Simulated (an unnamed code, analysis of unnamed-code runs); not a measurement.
## Moving an added electron between Fe sites in K2FeF5 (C2/m)

Question: does an added electron stay on the Fe atom where it is started in K2FeF5 (C2/m), and if so, how high is the barrier for a hop to another Fe site nearby? Model: a cell of 64 host atoms.

Program: the unnamed code. Level of theory: plane-wave PAW DFT, PBEsol+U; relaxation of all atoms of a supercell at fixed charge in a uniform background; PAW set soft_1. Results are calculated unless marked as measured.

## Step 1: The starting structure

The cell holds 64 atoms: 16 K, 8 Fe and 40 F. Its edges and angles: a = 9.290 Å, b = 11.530 Å, c = 14.215 Å, α = 40.6°, β = 95.0°, γ = 85.4°. It derives from K2FeF5 (space group C2/m). Nearest the centre at fractional (0.500, 0.500, 0.500): F64 at 2.12 Å, F52 at 2.12 Å, F57 at 2.12 Å, F53 at 2.12 Å, F39 at 2.15 Å, F34 at 2.15 Å, Fe23 at 2.32 Å, Fe18 at 2.32 Å.

Hubbard terms: Fe d 4.0 eV. They were chosen, not fitted, to curb self-interaction in the shells named, the trial site's among them. The two sites are Fe18 and Fe23. The cell's shortest repeat is 9.3 Å. The host's moments were started ferromagnetic, high spin; both sites carry the same spin direction.

## Step 2: The cell without the carrier

The neutral cell is relaxed first, from small random displacements, so that bond lengths and moments with the carrier can be set beside those of a relaxed cell without it.

neutral.relax/input.yaml reads:

```yaml
crystal:
  lattice:
    - [-3.43788964, 5.74881724, 6.4367545]
    - [9.56317507, 0.0, 6.44174617]
    - [13.00106471, 5.74881724, 0.00499167]
  atoms:
    - { symbol: K, position: [0.362971, 0.892061, 0.137029] }
    - { symbol: K, position: [0.362971, 0.892061, 0.637029] }
    - { symbol: K, position: [0.862971, 0.392061, 0.137029] }
    - { symbol: K, position: [0.862971, 0.392061, 0.637029] }
    - { symbol: K, position: [0.137029, 0.607939, 0.362971] }
    - { symbol: K, position: [0.137029, 0.607939, 0.862971] }
    - { symbol: K, position: [0.637029, 0.107939, 0.362971] }
    - { symbol: K, position: [0.637029, 0.107939, 0.862971] }
    - { symbol: K, position: [0.198343, 0.031628, 0.301657] }
    - { symbol: K, position: [0.198343, 0.031628, 0.801657] }
    - { symbol: K, position: [0.698343, 0.531628, 0.301657] }
    - { symbol: K, position: [0.698343, 0.531628, 0.801657] }
    - { symbol: K, position: [0.301657, 0.468372, 0.198343] }
    - { symbol: K, position: [0.301657, 0.468372, 0.698343] }
    - { symbol: K, position: [0.801657, 0.968372, 0.198343] }
    - { symbol: K, position: [0.801657, 0.968372, 0.698343] }
    - { symbol: Fe, position: [0.45524, 0.267502, 0.04476], spin: 5.0 }
    - { symbol: Fe, position: [0.45524, 0.267502, 0.54476], spin: 5.0 }
    - { symbol: Fe, position: [0.95524, 0.767502, 0.04476], spin: 5.0 }
    - { symbol: Fe, position: [0.95524, 0.767502, 0.54476], spin: 5.0 }
    - { symbol: Fe, position: [0.04476, 0.232498, 0.45524], spin: 5.0 }
    - { symbol: Fe, position: [0.04476, 0.232498, 0.95524], spin: 5.0 }
    - { symbol: Fe, position: [0.54476, 0.732498, 0.45524], spin: 5.0 }
    - { symbol: Fe, position: [0.54476, 0.732498, 0.95524], spin: 5.0 }
    - { symbol: F, position: [0.0, 0.5, 0.25] }
    - { symbol: F, position: [0.0, 0.5, 0.75] }
    - { symbol: F, position: [0.5, 0.0, 0.25] }
    - { symbol: F, position: [0.5, 0.0, 0.75] }
    - { symbol: F, position: [0.25, 0.25, 0.0] }
    - { symbol: F, position: [0.25, 0.25, 0.5] }
    - { symbol: F, position: [0.75, 0.75, 0.0] }
    - { symbol: F, position: [0.75, 0.75, 0.5] }
    - { symbol: F, position: [0.363983, 0.308347, 0.136017] }
    - { symbol: F, position: [0.363983, 0.308347, 0.636017] }
    - { symbol: F, position: [0.863983, 0.808347, 0.136017] }
    - { symbol: F, position: [0.863983, 0.808347, 0.636017] }
    - { symbol: F, position: [0.136017, 0.191653, 0.363983] }
    - { symbol: F, position: [0.136017, 0.191653, 0.863983] }
    - { symbol: F, position: [0.636017, 0.691653, 0.363983] }
    - { symbol: F, position: [0.636017, 0.691653, 0.863983] }
    - { symbol: F, position: [0.01767, 0.672912, 0.48233] }
    - { symbol: F, position: [0.01767, 0.672912, 0.98233] }
    - { symbol: F, position: [0.51767, 0.172912, 0.48233] }
    - { symbol: F, position: [0.51767, 0.172912, 0.98233] }
    - { symbol: F, position: [0.48233, 0.827088, 0.01767] }
    - { symbol: F, position: [0.48233, 0.827088, 0.51767] }
    - { symbol: F, position: [0.98233, 0.327088, 0.01767] }
    - { symbol: F, position: [0.98233, 0.327088, 0.51767] }
    - { symbol: F, position: [0.151422, 0.772433, 0.09033] }
    - { symbol: F, position: [0.151422, 0.772433, 0.59033] }
    - { symbol: F, position: [0.651422, 0.272433, 0.09033] }
    - { symbol: F, position: [0.651422, 0.272433, 0.59033] }
    - { symbol: F, position: [0.40967, 0.514186, 0.348578] }
    - { symbol: F, position: [0.40967, 0.514186, 0.848578] }
    - { symbol: F, position: [0.90967, 0.014186, 0.348578] }
    - { symbol: F, position: [0.90967, 0.014186, 0.848578] }
    - { symbol: F, position: [0.348578, 0.727567, 0.40967] }
    - { symbol: F, position: [0.348578, 0.727567, 0.90967] }
    - { symbol: F, position: [0.848578, 0.227567, 0.40967] }
    - { symbol: F, position: [0.848578, 0.227567, 0.90967] }
    - { symbol: F, position: [0.09033, 0.985814, 0.151422] }
    - { symbol: F, position: [0.09033, 0.985814, 0.651422] }
    - { symbol: F, position: [0.59033, 0.485814, 0.151422] }
    - { symbol: F, position: [0.59033, 0.485814, 0.651422] }
basis:
  ecutwfc: 420
  xc_grid: 2
hamiltonian:
  xc: pbesol
  hubbard:
    sites: [{ species: Fe, l: d, u_eff: 4.0 }]
    projectors: ortho-atomic
  pseudopotentials: { kind: paw, paw: { folder: soft_1 }, xc_functional: pbe }
kpoints:
  mp_grid: { grid: [1, 1, 1] }
magnetization:
  spin_polarized: true
  initial_magnetization: 40
  spin_locking: { lock_magnetization: hard }
scf:
  occupations: { method: fermi_dirac, width: 0.01 }
  max_iter: 120
  lower_state_search: "off"
output:
  forces: true
relax:
  f_tol: 0.02
  max_steps: 70
  random_displacement: { amplitude: 0.04, seed: 3972 }
checkpoint:
  write: "../neutral.relax.run"
  compress: false
  write_wavefunctions: true
  write_every: 100000
```

Started as:

```
> dft run input.yaml --threads 8 --pin off --max-ram 17899MiB --backend cpu --events-out ev --progress --plain --runs-dir out
```

Numbers of over 12 decimals in the logs are rounded to 6 here.

Log:

```text
[... repeated set-up lines and file paths are left out, and long positions are rounded to six places ...]
Engine: dft, aarch64-unknown-linux-gnu
Pseudopotentials: kind: paw
Pseudopotential: K, paw, valence charge 9, recommended cutoff 420 eV (normal), soft_1/K.paw
Pseudopotential: Fe, paw, valence charge 16, recommended cutoff 420 eV (normal), soft_1/Fe.paw
Pseudopotential: F, paw, valence charge 7, recommended cutoff 420 eV (normal), soft_1/F.paw
Functional definition: PBEsol
  exchange = pbesol_x
  correlation = pbesol_c
Crystal: 64 atoms, lattice volume = 962.373 Å³
Basis set: ecut = 420 eV, 18853 PW (Γ), exchange–correlation on 128×160×192 points (8 copies of the dense FFT grid, shifted against one another)
Bands: 360, of which v1, the nominal top of the filled ones, is band 276 counted from 1 (275 counted from 0)
Symmetry: 1 space group operations
k-points: 1
Non-local potential: K, projectors of the file, l = 0: 3, l = 1: 2, l = 2: 2
Non-local potential: Fe, projectors of the file, l = 0: 3, l = 1: 2, l = 2: 3, l = 3: 1
Non-local potential: F, projectors of the file, l = 0: 2, l = 1: 2, l = 2: 1
PAW form: soft (Blöchl's): semilocal exchange-correlation on the pseudo side does not see the compensation charge
PAW frozen core: K, regenerated for the run's functional, and the local potential with it (the file was generated under x = pbe(κ = 0.804, μ = 0.219515), c = pbe(β = 0.066725))
PAW frozen core: Fe, regenerated for the run's functional, and the local potential with it (the file was generated under x = pbe(κ = 0.804, μ = 0.219515), c = pbe(β = 0.066725))
[...]
[... 4 atoms left out ...]
  atom  39  F     -0.00231595    -0.00214519     0.00094885
  [... 12 atoms left out ...]
  atom  52  F     -0.00489758    -0.00177187    -0.00415280
  atom  53  F      0.00544549     0.00160475    -0.00388410
  [... 3 atoms left out ...]
  atom  57  F     -0.00572970     0.00412316    -0.00116785
[...]
atom  64  F     -0.00368541     0.00032364     0.00494537
  max |Σ_I F_I| component: 2.56e-5 eV/Å
--- Band table (eV) ---
  k-point 0 ↑: bands = ["-87.3737", "-87.3696", "-87.3674", "-87.3670", [... 352 left out ...] "14.3262", "14.4204", "14.4691", "14.5758"]
  k-point 0 ↓: bands = ["-82.2509", "-82.2467", "-82.2444", "-82.2441", [... 352 left out ...] "14.4414", "14.4824", "14.4906", "14.6131"]
Occupation matrices written to <dir>
--- Relaxed structure (4 steps of the walk, 4 accepted, 0 SCFs on fresh bases) ---
  F+E_penalty+E_count = -91905.08326106 eV   max|allowed force component| = 1.476e-2 eV/Å
  atoms:
    - { symbol: K, position: [0.363304, 0.890538, 0.138233] }
    - { symbol: K, position: [0.363599, 0.890818, 0.638017] }
[...]
- { symbol: K, position: [0.698586, 0.530789, 0.302514] }
[...]
- { symbol: K, position: [0.301846, 0.468455, 0.698269] }
[...]
- { symbol: Fe, position: [0.455320, 0.266343, 0.545704] }
[...]
- { symbol: Fe, position: [0.544708, 0.732144, 0.455674] }
[...]
- { symbol: F, position: [0.364405, 0.306383, 0.637639] }
    [... 4 atoms left out ...]
    - { symbol: F, position: [0.635945, 0.691119, 0.364535] }
    [... 12 atoms left out ...]
    - { symbol: F, position: [0.651360, 0.271993, 0.590912] }
    - { symbol: F, position: [0.409571, 0.512946, 0.349498] }
    [... 3 atoms left out ...]
    - { symbol: F, position: [0.348432, 0.727049, 0.410305] }
    [... 6 atoms left out ...]
    - { symbol: F, position: [0.590432, 0.485529, 0.651854] }
[key lines of the parts left out:]
SCF converged after 5 iterations
Magnetization: 40.0000 μB (296.0000 up, 256.0000 down)
Free energy (F): -91905.083261 eV
Fermi energy:    4.361003 (↑ 5.832996, ↓ 3.866475) eV
```

The job ended after 37 s (8 threads of Arm Neoverse V2, shared host; peak memory 2.2 GiB).

The largest displacement from an ideal site is 0.017 Å.

[end of part 1 of 3]

[Logs are printed without paths, hosts, clocks, repeated set-up lines and the standing remarks that a program may print on its own settings, such as how far it seeks lower states.]

[Hosts, paths, dates, database ids (printed as entryN), source tags and the programs' standing remarks are cut or masked in the printed files.]
